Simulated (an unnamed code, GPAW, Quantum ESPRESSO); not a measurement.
# Angle-resolved view of monolayer H-TaSe2, part 3 of 8

How far below the vacuum do the levels of monolayer H-TaSe2 lie, and where along the normal do they sit? The plain 1×1 cell leaves out the charge-density wave that the real sheet forms. Spin–orbit coupling is left out of the bands unless a step names it.

From the literature, measured:
- Band energy, upper non-dispersive band, below Fermi level: 0.3 eV (ARPES; MBE-grown monolayer on bilayer graphene; 10 K; Weak non-dispersive state, seen in the graphene K-point spectrum and overlapping graphene pi bands; charge density wave phase). “Controlling structure and interfacial interaction of monolayer TaSe2 on bilayer graphene”, 2024, pmc:11018566.
- Band energy, first non-dispersive CDW state, below Fermi level: 0.3 eV (ARPES; MBE monolayer on bilayer graphene; Weak non-dispersive feature seen near graphene K point, overlapping graphene pi bands; charge-density-wave phase on a substrate.). “Controlling structure and interfacial interaction of monolayer TaSe2 on bilayer graphene”, 2024, arxiv:2407.19207.

unnamed code, Quantum ESPRESSO 7.5 and GPAW 26.7.0; DFT, PBEsol, plane-wave PAW, default files, scalar-relativistic (the session's first sound run).

So far, work function, upper face (eV): step 3 (relaxation) 5.38.

### 4. Layer-resolved bands, DOS and potential (continued)

Shapes are the site's partial DOS without matrix elements, which overweights lines from ligand s bands. Emission peaks, by row:

| line | energy (eV) | height (%) |
| --- | --- | --- |
| Se K-beta valence | -2 | 100 |
| Se K-beta valence, E along x | -2.4 | 97.59 |
| Se K-beta valence, E along y | -2.4 | 97.55 |
| Se K-beta valence, E along z | -1.65 | 110.4 |
| Se L3-N1 | -12.45 | 100 |
| Se L3-N1 | -3.8 | 6.367 |
| Ta L-beta5 | -2.3 | 100 |

Recipe: projected DOS times atomic cross section and asymmetry factor (unpolarised light, 54.7° from the beam), occupied states only, Fermi edge at 77 K, a Lorentzian width of 0.1 eV growing by 0 eV per eV of binding energy, and a resolution of 0.45 eV. Each atom is damped by exp[−depth/(λ cos θ)], θ = 0° from the normal, λ from the universal curve. The files freeze Ta 4f, so the spectra stop above those lines. Curves are cut 10 eV under the photon energy, above any shell that the free atom's threshold puts out of reach, or at the lower edge of the window: 11.2 eV at 21.2 eV, 16 eV at 100 eV, 16 eV at 150 eV, 16 eV at 1486.7 eV and 16 eV at 5414.7 eV. A star in tables and legends marks shells that hold the states left over by the projection (1.1 % of the filled ones), a stand-in for orbitals that the files don't project on. Matrix elements of the solid and inelastic losses aren't modelled, nor non-dipole terms, which matter above 3 keV.

How the area divides among the shells (%):

| shell | 21.2 eV | 100 eV | 150 eV | 1486.7 eV | 5414.7 eV |
| --- | --- | --- | --- | --- | --- |
| Se 4s | 0.0 | 34.0 | 39.5 | 26.4 | 40.3 |
| Se 4p | 48.6 | 33.4 | 49.9 | 40.1 | 29.0 |
| Ta 6s | 0.0 | 0.7 | 0.9 | 0.9 | 2.1 |
| Ta 5d | 51.2 | 31.8 | 9.6 | 32.4 | 28.2 |

Cross sections used, in Mb an electron:

| shell | 21.2 eV | 100 eV | 150 eV | 1486.7 eV | 5414.7 eV |
| --- | --- | --- | --- | --- | --- |
| Se 4s | - | 0.065 | 0.040 | 0.0011 | 8.1e-5 |
| Se 4p | 2.0 | 0.027 | 0.021 | 6.9e-4 | 2.4e-5 |
| Ta 6s | 0.025 | 0.0085 | 0.0056 | 2.3e-4 | 2.4e-5 |
| Ta 5d | 5.2 | 0.059 | 0.0093 | 0.0012 | 5.2e-5 |

Regions along c: top from 10.4 to 14.8 Å, middle from 8.3 to 10.0 Å.

States with weight above 0.08 nearest the zero at S of the zone, within the window kept, -5.7 to 4.9 eV (levels that the program groups as degenerate share a row):

| E (eV) | weight, total | weight, top | weight, middle | spin |
| --- | --- | --- | --- | --- |
| -2.45 | 1.00 | 0.23 | 0.32 | down |
| -2.45 | 1.00 | 0.23 | 0.32 | up |
| -1.59 | 1.00 | 0.30 | 0.23 | down |
| -1.59 | 1.00 | 0.30 | 0.23 | up |
| -0.73 | 1.00 | 0.34 | 0.14 | down |
| -0.73 | 1.00 | 0.34 | 0.14 | up |
| -0.38 | 1.00 | 0.14 | 0.56 | down |
| -0.38 | 1.00 | 0.14 | 0.56 | up |
| 3.45 | 1.00 | 0.03 | 0.90 | down |
| 3.45 | 1.00 | 0.03 | 0.90 | up |

States with weight above 0.08 nearest the zero at Γ of the zone, within the window kept, -5.7 to 4.9 eV (levels that the program groups as degenerate share a row):

| E (eV) | weight, total | weight, top | weight, middle | spin |
| --- | --- | --- | --- | --- |
| -1.82 | 1.00 | 0.14 | 0.58 | down |
| -1.82 | 1.00 | 0.14 | 0.58 | up |
| -1.68 | 1.00 | 0.32 | 0.17 | down |
| -1.68 | 1.00 | 0.32 | 0.17 | up |
| -0.70 | 1.00 | 0.22 | 0.35 | down |
| -0.70 | 1.00 | 0.22 | 0.35 | up |
| -0.69 | 1.00 | 0.22 | 0.35 | down |
| -0.69 | 1.00 | 0.22 | 0.35 | up |
| 0.61 | 1.00 | 0.19 | 0.40 | down |
| 0.61 | 1.00 | 0.19 | 0.40 | up |

States with weight above 0.08 nearest the zero at N of the zone, within the window kept, -5.7 to 4.9 eV (levels that the program groups as degenerate share a row):

| E (eV) | weight, total | weight, top | weight, middle | spin |
| --- | --- | --- | --- | --- |
| -2.44 | 1.00 | 0.23 | 0.32 | down |
| -2.44 | 1.00 | 0.23 | 0.32 | up |
| -1.60 | 1.00 | 0.30 | 0.23 | down |
| -1.60 | 1.00 | 0.30 | 0.23 | up |
| -0.72 | 1.00 | 0.34 | 0.14 | down |
| -0.72 | 1.00 | 0.34 | 0.14 | up |
| -0.38 | 1.00 | 0.14 | 0.56 | down |
| -0.38 | 1.00 | 0.14 | 0.56 | up |
| 3.44 | 1.00 | 0.03 | 0.90 | down |
| 3.44 | 1.00 | 0.03 | 0.90 | up |

States with weight above 0.08 nearest the zero at P of the zone, within the window kept, -5.7 to 4.9 eV (levels that the program groups as degenerate share a row):

| E (eV) | weight, total | weight, top | weight, middle | spin |
| --- | --- | --- | --- | --- |
| -2.44 | 1.00 | 0.23 | 0.32 | down |
| -2.44 | 1.00 | 0.23 | 0.32 | up |
| -1.60 | 1.00 | 0.30 | 0.23 | down |
| -1.60 | 1.00 | 0.30 | 0.23 | up |
| -0.72 | 1.00 | 0.34 | 0.14 | down |
| -0.72 | 1.00 | 0.34 | 0.14 | up |
| -0.38 | 1.00 | 0.14 | 0.56 | down |
| -0.38 | 1.00 | 0.14 | 0.56 | up |
| 3.44 | 1.00 | 0.03 | 0.90 | down |
| 3.44 | 1.00 | 0.03 | 0.90 | up |

The largest force component on a free atom is 0.018 eV/Å, so the atoms are at rest for these settings too. The work function differs by 0.03 eV from that of the relaxation's coarser mesh, a measure of the mesh error. The starting moments died away, so the state found is non-magnetic. At the Fermi level the DOS is 2.60 states/eV a cell, and on the broadened curves Ta 5d holds 70 % of the total there.

### 5. Quantum ESPRESSO: self-consistent run

This step: DFT, PBEsol, plane waves, ultrasoft GBRV pseudopotentials, scalar-relativistic (Quantum ESPRESSO 7.5).

The main run's cell is run in Quantum ESPRESSO, with other potentials, to see which digits hang on the program.

scf.in

```
&control
  calculation = 'scf'
  prefix = 'pes'
  outdir = './tmp'
  pseudo_dir = './pp'
  tprnfor = .true.
/
&system
  ibrav = 0
  nat = 3
  ntyp = 2
  ecutwfc = 40.0
  ecutrho = 200.0
  occupations = 'smearing'
  nbnd = 21
  smearing = 'fd'
  degauss = 0.00147
  nspin = 2
  starting_magnetization(2) = -0.046
/
&electrons
  conv_thr = 3e-09
  mixing_beta = 0.3
  electron_maxstep = 120
  mixing_mode = 'local-TF'
/
ATOMIC_SPECIES
Se 78.9710 se_pbesol_v1.uspp.F.UPF
Ta 180.9479 ta_pbesol_v1.uspp.F.UPF
CELL_PARAMETERS angstrom
 3.389046932 -0.010261291 0.000000000
 1.704682095 2.929130136 0.000000000
 0.000000000 -0.000000000 18.328388340
ATOMIC_POSITIONS crystal
Se 0.833727249 0.833727249 0.591441326
Ta 0.500545501 0.500545501 0.500000000
Se 0.833727249 0.833727249 0.408558674
K_POINTS automatic
12 12 1 0 0 0
```

The run is started by

```console
$ OMP_NUM_THREADS=1 mpirun -n 8 pw.x -nk 8 -in scf.in > scf.out
```

Numbers of over 12 decimals in the logs are rounded to 6 here.

The log of the run:

```text
Program PWSCF v.7.5 starts

     This program is part of the open-source Quantum ESPRESSO suite
     for quantum simulation of materials; please cite
         "P. Giannozzi et al., J. Phys.:Condens. Matter 21 395502 (2009);
         "P. Giannozzi et al., J. Phys.:Condens. Matter 29 465901 (2017);
         "P. Giannozzi et al., J. Chem. Phys. 152 154105 (2020);
          URL
     in publications or presentations arising from this work. More details at

     Parallel version (MPI & OpenMP), running on       8 processor cores
     Number of MPI processes:                 8
     Threads/MPI process:                     1

     MPI processes distributed on     1 nodes
     125826 MiB available memory on the printing compute node when the environment starts

     Current dimensions of program PWSCF are:
     Max number of different atomic species (ntypx) = 10
     Max number of k-points (npk) =  40000
     Max angular momentum in pseudopotentials (lmaxx) =  4
     Message from routine setup:
     using ibrav=0 with symmetry is DISCOURAGED, use correct ibrav instead

     K-points division:     npool     =       8
     Subspace diagonalization in iterative solution of the eigenvalue problem:
     a serial algorithm will be used

     G-vector sticks info
     --------------------
     sticks:   dense  smooth     PW     G-vecs:    dense   smooth      PW
     Sum         559     451    151                58649    42013    7921

     Using Slab Decomposition

     bravais-lattice index     =            0
     lattice parameter (alat)  =       6.4044  a.u.
     unit-cell volume          =    1229.9904 (a.u.)^3
     number of atoms/cell      =            3
     number of atomic types    =            2
     number of electrons       =        25.00
     number of Kohn-Sham states=           21
     kinetic-energy cutoff     =      40.0000  Ry
     charge density cutoff     =     200.0000  Ry
     scf convergence threshold =      3.0E-09
     mixing beta               =       0.3000
     number of iterations used =            8  local-TF  mixing
     Exchange-correlation= SLA  PW   PSX  PSC
                           (   1   4  10   8   0   0   0)

     celldm(1)=   6.404400  celldm(2)=   0.000000  celldm(3)=   0.000000
     celldm(4)=   0.000000  celldm(5)=   0.000000  celldm(6)=   0.000000

     crystal axes: (cart. coord. in units of alat)
               a(1) = (   0.999995  -0.003028   0.000000 )
               a(2) = (   0.502995   0.864289   0.000000 )
               a(3) = (   0.000000  -0.000000   5.408100 )

     reciprocal axes: (cart. coord. in units 2 pi/alat)
               b(1) = (  0.998246 -0.580955 -0.000000 )
               b(2) = (  0.003497  1.154985  0.000000 )
               b(3) = ( -0.000000  0.000000  0.184908 )

     PseudoPot. # 1 for Se read from file:
     ./pp/se_pbesol_v1.uspp.F.UPF
     Pseudo is Ultrasoft + core correction, Zval =  6.0
     Generated by new atomic code, or converted to UPF format
     Using radial grid of  877 points,  6 beta functions with:
                l(1) =   0
                l(2) =   0
                l(3) =   1
                l(4) =   1
                l(5) =   2
                l(6) =   2
     Q(r) pseudized with  8 coefficients,  rinner =    1.300   1.300   1.300
                                                       1.300   1.300

     PseudoPot. # 2 for Ta read from file:
     ./pp/ta_pbesol_v1.uspp.F.UPF
     Pseudo is Ultrasoft + core correction, Zval = 13.0
     Generated by new atomic code, or converted to UPF format
     Using radial grid of  921 points,  7 beta functions with:
                l(1) =   0
                l(2) =   0
                l(3) =   1
                l(4) =   1
                l(5) =   2
                l(6) =   2
                l(7) =   3
     Q(r) pseudized with  6 coefficients,  rinner =    1.300   1.300   1.300
                                                       1.300   1.300   1.300
                                                       1.300

     atomic species   valence    mass     pseudopotential
     Se                6.00    78.97100     Se( 1.00)
     Ta               13.00   180.94790     Ta( 1.00)

     Starting magnetic structure
     atomic species   magnetization
     Se              0.000
     Ta             -0.046

      2 Sym. Ops. (no inversion) found

   Cartesian axes

     site n.     atom                  positions (alat units)
         1        Se     tau(   1) = (   1.2530842   0.7180571   3.1985738  )
         2        Ta     tau(   2) = (   0.7523152   0.4311005   2.7040499  )
         3        Se     tau(   3) = (   1.2530842   0.7180571   2.2095261  )

     number of k points=    74  Fermi-Dirac smearing, width (Ry)=  0.0015
                       cart. coord. in units 2pi/alat
        k(    1) = (   0.0000000   0.0000000   0.0000000), wk =   0.0069444
        k(    2) = (   0.0002914   0.0962487   0.0000000), wk =   0.0138889
        k(    3) = (   0.0005828   0.1924975   0.0000000), wk =   0.0138889
        k(    4) = (   0.0008743   0.2887462   0.0000000), wk =   0.0138889
        k(    5) = (   0.0011657   0.3849950   0.0000000), wk =   0.0138889
        k(    6) = (   0.0014571   0.4812437   0.0000000), wk =   0.0138889
        k(    7) = (  -0.0017485  -0.5774925   0.0000000), wk =   0.0069444
        k(    8) = (   0.0831871  -0.0484129   0.0000000), wk =   0.0138889
        k(    9) = (   0.0834786   0.0478359   0.0000000), wk =   0.0138889
        k(   10) = (   0.0837700   0.1440846   0.0000000), wk =   0.0138889
        k(   11) = (   0.0840614   0.2403334   0.0000000), wk =   0.0138889
        k(   12) = (   0.0843528   0.3365821   0.0000000), wk =   0.0138889
        k(   13) = (   0.0846442   0.4328308   0.0000000), wk =   0.0138889
        k(   14) = (   0.0814386  -0.6259053   0.0000000), wk =   0.0138889
        k(   15) = (   0.0817300  -0.5296566   0.0000000), wk =   0.0138889
        k(   16) = (   0.0820215  -0.4334078   0.0000000), wk =   0.0138889
[...]
k(   67) = (   0.4156442  -0.3383131   0.0000000), wk =   0.0138889
        k(   68) = (  -0.4991228   0.2904773   0.0000000), wk =   0.0069444
        k(   69) = (  -0.4988314   0.3867260   0.0000000), wk =   0.0138889
        k(   70) = (  -0.4985400   0.4829747   0.0000000), wk =   0.0138889
        k(   71) = (  -0.4982485   0.5792235   0.0000000), wk =   0.0138889
        k(   72) = (  -0.4979571   0.6754722   0.0000000), wk =   0.0138889
        k(   73) = (  -0.4976657   0.7717210   0.0000000), wk =   0.0138889
[...]
absolute magnetization    =     0.22 Bohr mag/cell

     iteration #  2     ecut=    40.00 Ry     beta= 0.30
     Davidson diagonalization with overlap
     ethr =  3.09E-04,  avg # of iterations =  1.0

     negative rho (up, down):  4.686E-02 4.667E-02

     total energy              =    -228.53288529 Ry
     estimated scf accuracy    <       0.05015426 Ry

     total magnetization       =    -0.16 Bohr mag/cell
     absolute magnetization    =     0.19 Bohr mag/cell

     iteration #  3     ecut=    40.00 Ry     beta= 0.30
     Davidson diagonalization with overlap
     ethr =  2.01E-04,  avg # of iterations =  3.4

     negative rho (up, down):  4.719E-02 4.752E-02

     total energy              =    -228.53725627 Ry
     estimated scf accuracy    <       0.01043516 Ry

     total magnetization       =    -0.06 Bohr mag/cell
     absolute magnetization    =     0.08 Bohr mag/cell

     iteration #  4     ecut=    40.00 Ry     beta= 0.30
     Davidson diagonalization with overlap
     ethr =  4.17E-05,  avg # of iterations =  4.5

     negative rho (up, down):  4.789E-02 4.760E-02

     total energy              =    -228.53695911 Ry
     estimated scf accuracy    <       0.00361717 Ry

     total magnetization       =    -0.04 Bohr mag/cell
     absolute magnetization    =     0.05 Bohr mag/cell

     iteration #  5     ecut=    40.00 Ry     beta= 0.30
     Davidson diagonalization with overlap
     ethr =  1.45E-05,  avg # of iterations =  3.6

     negative rho (up, down):  4.733E-02 4.758E-02

     total energy              =    -228.53679700 Ry
     estimated scf accuracy    <       0.00124596 Ry

     total magnetization       =    -0.01 Bohr mag/cell
     absolute magnetization    =     0.02 Bohr mag/cell

     iteration #  6     ecut=    40.00 Ry     beta= 0.30
     Davidson diagonalization with overlap
     ethr =  4.98E-06,  avg # of iterations =  5.6

     negative rho (up, down):  4.737E-02 4.764E-02

     total energy              =    -228.53683819 Ry
     estimated scf accuracy    <       0.00049892 Ry

     total magnetization       =     0.01 Bohr mag/cell
     absolute magnetization    =     0.01 Bohr mag/cell

     iteration #  7     ecut=    40.00 Ry     beta= 0.30
     Davidson diagonalization with overlap
     ethr =  2.00E-06,  avg # of iterations =  2.1

     negative rho (up, down):  4.822E-02 4.802E-02

     total energy              =    -228.53683493 Ry
     estimated scf accuracy    <       0.00033412 Ry

     total magnetization       =     0.02 Bohr mag/cell
     absolute magnetization    =     0.02 Bohr mag/cell

     iteration #  8     ecut=    40.00 Ry     beta= 0.30
     Davidson diagonalization with overlap
     ethr =  1.34E-06,  avg # of iterations =  5.3

     negative rho (up, down):  4.802E-02 4.787E-02

     total energy              =    -228.53684337 Ry
     estimated scf accuracy    <       0.00012077 Ry

     total magnetization       =     0.01 Bohr mag/cell
     absolute magnetization    =     0.01 Bohr mag/cell

     iteration #  9     ecut=    40.00 Ry     beta= 0.30
     Davidson diagonalization with overlap
     ethr =  4.83E-07,  avg # of iterations =  2.3

     negative rho (up, down):  4.790E-02 4.793E-02

     total energy              =    -228.53693117 Ry
     estimated scf accuracy    <       0.00003708 Ry

     total magnetization       =     0.01 Bohr mag/cell
     absolute magnetization    =     0.01 Bohr mag/cell

     iteration # 10     ecut=    40.00 Ry     beta= 0.30
     Davidson diagonalization with overlap
     ethr =  1.48E-07,  avg # of iterations =  5.7

     negative rho (up, down):  4.774E-02 4.777E-02

     total energy              =    -228.53694675 Ry
     estimated scf accuracy    <       0.00000265 Ry

     total magnetization       =     0.00 Bohr mag/cell
     absolute magnetization    =     0.00 Bohr mag/cell

     iteration # 11     ecut=    40.00 Ry     beta= 0.30
     Davidson diagonalization with overlap
     ethr =  1.06E-08,  avg # of iterations =  4.6

     negative rho (up, down):  4.774E-02 4.775E-02

     total energy              =    -228.53695059 Ry
     estimated scf accuracy    <       0.00000101 Ry

     total magnetization       =     0.00 Bohr mag/cell
     absolute magnetization    =     0.00 Bohr mag/cell

     iteration # 12     ecut=    40.00 Ry     beta= 0.30
     Davidson diagonalization with overlap
     ethr =  4.04E-09,  avg # of iterations =  2.2

     negative rho (up, down):  4.774E-02 4.775E-02

     total energy              =    -228.53695078 Ry
     estimated scf accuracy    <       0.00000002 Ry

     total magnetization       =     0.00 Bohr mag/cell
     absolute magnetization    =     0.00 Bohr mag/cell

     iteration # 13     ecut=    40.00 Ry     beta= 0.30
     Davidson diagonalization with overlap
     ethr =  7.09E-11,  avg # of iterations =  4.3

     negative rho (up, down):  4.775E-02 4.775E-02

     total energy              =    -228.53695084 Ry
     estimated scf accuracy    <          9.3E-09 Ry

     total magnetization       =     0.00 Bohr mag/cell
     absolute magnetization    =     0.00 Bohr mag/cell

     iteration # 14     ecut=    40.00 Ry     beta= 0.30
     Davidson diagonalization with overlap
     ethr =  3.71E-11,  avg # of iterations =  2.0

     negative rho (up, down):  4.775E-02 4.775E-02

     Magnetic moment per site  (integrated on atomic sphere of radius R)
     atom   1 (R=0.314)  charge=  4.0055  magn=  0.0000
     atom   2 (R=0.314)  charge=  9.8908  magn=  0.0001
     atom   3 (R=0.314)  charge=  4.0055  magn=  0.0000

     End of self-consistent calculation

     Number of k-points >= 100: set verbosity='high' to print the bands.

     the Fermi energy is    -0.1305 ev

!    total energy              =    -228.53695084 Ry
     estimated scf accuracy    <          5.2E-10 Ry
     smearing contrib. (-TS)   =      -0.00020161 Ry
     internal energy E=F+TS    =    -228.53674923 Ry

     The total energy is F=E-TS. E is the sum of the following terms:
     one-electron contribution =    -759.49323230 Ry
     hartree contribution      =     380.60531533 Ry
     xc contribution           =    -100.92423002 Ry
     ewald contribution        =     251.27539777 Ry

     total magnetization       =     0.00 Bohr mag/cell
     absolute magnetization    =     0.00 Bohr mag/cell

     convergence has been achieved in  14 iterations

     negative rho (up, down):  4.775E-02 4.775E-02

     Forces acting on atoms (cartesian axes, Ry/au):

     atom    1 type  1   force =     0.00017552    0.00010065    0.00119526
     atom    2 type  2   force =    -0.00035103   -0.00020130    0.00000000
     atom    3 type  1   force =     0.00017552    0.00010065   -0.00119526

     Total force =     0.001762     Total SCF correction =     0.000020

     XML data file, charge density, pseudopotentials, collected wavefunctions

     Called by init_run:

     Called by electrons:

     Called by c_bands:

     Called by *egterg:

     Called by h_psi:

     General routines

     Parallel routines

=------------------------------------------------------------------------------=
   JOB DONE.
=------------------------------------------------------------------------------=
```

Numbers from this step:

```
free energy  : -3109.4036 eV
Fermi energy : -0.1305 eV
```

[end of part 3 of 8]

[Logs are printed without paths, hosts, clocks, repeated set-up lines and the standing remarks that a program may print on its own settings, such as how far it seeks lower states.]

[Hosts, paths, dates, database ids (printed as entryN), source tags and the programs' standing remarks are cut or masked in the printed files.]

[Maps of the electrostatic potential energy from the unnamed code leave out the sawtooth potential of an applied field or a dipole correction, so their vacuum need not be flat; work functions include it.]
